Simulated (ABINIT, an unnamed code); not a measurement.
# CaC2 (C2/c): G0W0 on several meshes in ABINIT, part 2 of 2

How does the mesh move the gap of CaC2 (C2/c)?

ABINIT 10.8.3; PBEsol and many-body steps on it, plane waves. Known limits of the many-body steps: not at the basis limit; coarse k mesh.

So far. Step 4 (4×4×2): The gap on the mesh goes from 1.89 eV to 3.79 eV, a correction of +1.89 eV. Step 5 (Empty states on the mesh, 6×6×4 mesh, 147 bands): On this mesh the gap is 1.916 eV.

### Step 7. 6×6×4

This step: G0W0 on PBEsol, plane waves, norm-conserving pseudopotentials.

Input file run.abi:

```
acell 3*1.0 Angstrom
rprim 
  3.297827767800 -2.081286146600 0.000000000000
  3.297827767800 2.081286146600 0.000000000000
  -2.197991370000 0.000000000000 7.049379776000
ntypat 2
znucl 20 6
natom 6
typat 1 1 2 2 2 2
xred 
  0.174515950000 0.825484050000 0.750000000000
  0.825484050000 0.174515950000 0.250000000000
  0.420705100000 0.139672800000 0.560116910000
  0.860327200000 0.579294900000 0.939883090000
  0.139672800000 0.420705100000 0.060116910000
  0.579294900000 0.860327200000 0.439883090000
pp_dirpath "pseudos"
pseudos "Ca.upf, C.upf"
ecut 37
ngkpt 6 6 4
nshiftk 1
shiftk 0 0 0
kptopt 1
chksymbreak 0
istwfk *1
occopt 1
irdwfk 1
optdriver 4
nband 135
gwcalctyp 0
ecutsigx 37
symsigma 1
nkptgw 3
kptgw 
  -0.3333333333 0.1666666667 0.0000000000
  0.5000000000 0.5000000000 0.0000000000
  0.0000000000 0.0000000000 0.0000000000
bdgw 
  17 20
  17 20
  17 20
ecuteps 5.2
irdscr 1
ppmodel 1
indata_prefix "in"
outdata_prefix "out"
tmpdata_prefix "tmp"
```

Command:

```console
> OMP_NUM_THREADS=1 mpirun -n 8 abinit run.abi > log
```

Numbers of over 12 decimals in the logs are rounded to 6 here.

What it wrote:

```text
.Version 10.8.3 of ABINIT. v10.8.2 released Aug 2026.

 Symmetries : space group C2/c (# 15); Bravais mC (1-face-center monocl.)
[... echo of the input left out ...]
== DATASET  1 ==================================================================
-   mpi_nproc: 8, omp_nthreads: 1 (-1 if OMP is not activated)

--- !DatasetInfo
iteration_state: {dtset: 1, }
dimensions: {natom: 6, nkpt: 47, mband: 135, nsppol: 1, nspinor: 1, nspden: 1, mpw: 7050, }
cutoff_energies: {ecut:  37.0, pawecutdg:  -1.0, }
electrons: {nelect:   3.60000000E+01, charge:   0.00000000E+00, occopt:   1.00000000E+00, tsmear:   1.00000000E-02, }

 SIGMA: Calculation of the GW corrections

 Based on a program developped by R.W. Godby, V. Olevano, G. Onida, and L. Reining.
 Incorporated in ABINIT by V. Olevano, G.-M. Rignanese, and M. Torrent.
.Using double precision arithmetic ; gwpc =  8

[... cell and pseudopotentials left out ...]
--------------------------------------------------------------------------------

 ==== K-mesh for the wavefunctions ====
 Number of points in the irreducible wedge :    47
[... list of points left out ...]
 Together with  4 symmetry operations and time-reversal symmetry
 yields   144 points in the full Brillouin Zone.

 ==== Q-mesh for screening function ====
 Number of points in the irreducible wedge :    47
[... list of points left out ...]
 Together with  4 symmetry operations and time-reversal symmetry
 yields   144 points in the full Brillouin Zone.

 vcoul_init : cutoff-mode = AUXILIARY_FUNCTION
 q-points for optical limit:   1
     1)      0.000010    0.000020    0.000030
 setmesh: FFT mesh size selected  =    45x   45x   80
          total number of points  =       162000

 Number of electrons calculated from density =   36.0000; Expected =   36.0000
[...]
number of plane-waves for wavefunctions          7007
 number of bands                                   135
 number of q-points in IBZ                          47
 number of frequencies                               2
 number of real frequencies                          1
 number of imag frequencies                          1

 matrix elements of self-energy operator (all in [eV])

 Perturbative Calculation

--- !SelfEnergy_ee
iteration_state: {dtset: 1, }
kpoint     : [  -0.333,    0.167,    0.000, ]
spin       : 1
KS_gap     :    3.936
QP_gap     :    6.076
Delta_QP_KS:    2.140
data: !SigmaeeData |
     Band     E0 <VxcDFT>   SigX SigC(E0)      Z dSigC/dE  Sig(E)    E-E0       E
       17   2.235 -14.240 -18.319   3.062   0.776  -0.289 -15.029  -0.789   1.446
       18   2.574 -14.588 -18.663   3.128   0.776  -0.289 -15.323  -0.735   1.839
       19   6.510 -11.917  -6.690  -3.493   0.810  -0.234 -10.512   1.405   7.915
[...]
--- !SelfEnergy_ee
iteration_state: {dtset: 1, }
kpoint     : [   0.500,    0.500,    0.000, ]
spin       : 1
KS_gap     :    2.592
QP_gap     :    4.662
Delta_QP_KS:    2.070
data: !SigmaeeData |
     Band     E0 <VxcDFT>   SigX SigC(E0)      Z dSigC/dE  Sig(E)    E-E0       E
[...]
--- !SelfEnergy_ee
iteration_state: {dtset: 1, }
kpoint     : [   0.000,    0.000,    0.000, ]
spin       : 1
KS_gap     :    3.505
QP_gap     :    5.744
Delta_QP_KS:    2.239
data: !SigmaeeData |
     Band     E0 <VxcDFT>   SigX SigC(E0)      Z dSigC/dE  Sig(E)    E-E0       E
[...]
19   5.699 -11.718  -6.581  -3.337   0.815  -0.227 -10.250   1.468   7.167
       20   6.553 -12.815  -7.302  -3.448   0.809  -0.236 -11.144   1.671   8.224

== END DATASET(S) ==============================================================
================================================================================

 -outvars: echo values of variables after computation  --------
           etotal      0.0000000000E+00
            nband         135
             nkpt          47
          spgroup          15
 [... the other variables as echoed above ...]

 Calculation completed.
```

Numbers from this step:

| Quantity | Value |
| --- | --- |
| G0W0 gap on the points computed | 3.838 eV |
| starting gap on the mesh | 1.916 eV |
| k of the valence top | -0.3333, 0.1667, 0 |
| k of the conduction bottom | 0.5, 0.5, 0 |
| Z at the valence top | 0.776 |
| Z at the conduction bottom | 0.821 |
| least direct G0W0 gap on the computed points | 4.662 eV |

Against G0W0 in ABINIT (4×4×2 mesh, 135 bands, screening to 141.5 eV, Godby-Needs plasmon pole), the gap moves by +0.051 eV.

### Step 8. The runs together

| run | mesh | bands | screening cutoff (eV) | DFT gap (eV) | gap on the mesh (eV) | direct (eV) | ε∞ used |
| --- | --- | --- | --- | --- | --- | --- | --- |
| 4×4×2 | 4×4×2 | 135 | 141.5 | 1.892 | 3.787 | 4.640 | 3.84 |
| 6×6×4 | 6×6×4 | 135 | 141.5 | 1.916 | 3.838 | 4.662 | 3.81 |

### Step 9. Results

| Quantity | Value |
| --- | --- |
| 4×4×2 | 3.787 eV |
| 6×6×4 | 3.838 eV |
| known limits | not at the basis limit; coarse k mesh |

In words: 6×6×4: +0.051 eV against 4×4×2, +0.024 eV of it in the start. Bands and cutoff are finite, so the gap is not at the basis limit. The miss can reach some tenths of an eV and take either sign; the mesh is an error of its own. In the G0W0 runs levels were corrected at 3 k points alone, so a gap called «on the mesh» is the least over those, and an edge elsewhere would be missed. The 4×4×2 mesh is coarse for this cell, which bears on the long-range parts of exchange and screening.

[Paths, hosts, dates, memory and timing lines, banners, echoed tables and standing remarks are left out of the program output.]

[Logs are printed without paths, hosts, clocks, repeated set-up lines and the standing remarks that a program may print on its own settings, such as how far it seeks lower states.]

[Runs of the session that timed out or met a known fault of the program may be left out.]

[Hosts, paths, dates, database ids (printed as entryN), source tags and the programs' standing remarks are cut or masked in the printed files.]

[G0W0 gaps are taken among the corrected bands and points alone; a level outside them can change the order at an edge.]

[Where the unnamed code stands beside ABINIT at settings called matched, ABINIT's density can come from a denser mesh and the files from another edition; pairs whose starting gaps differed by over 0.03 eV were left out, so agreement reads better than it is.]
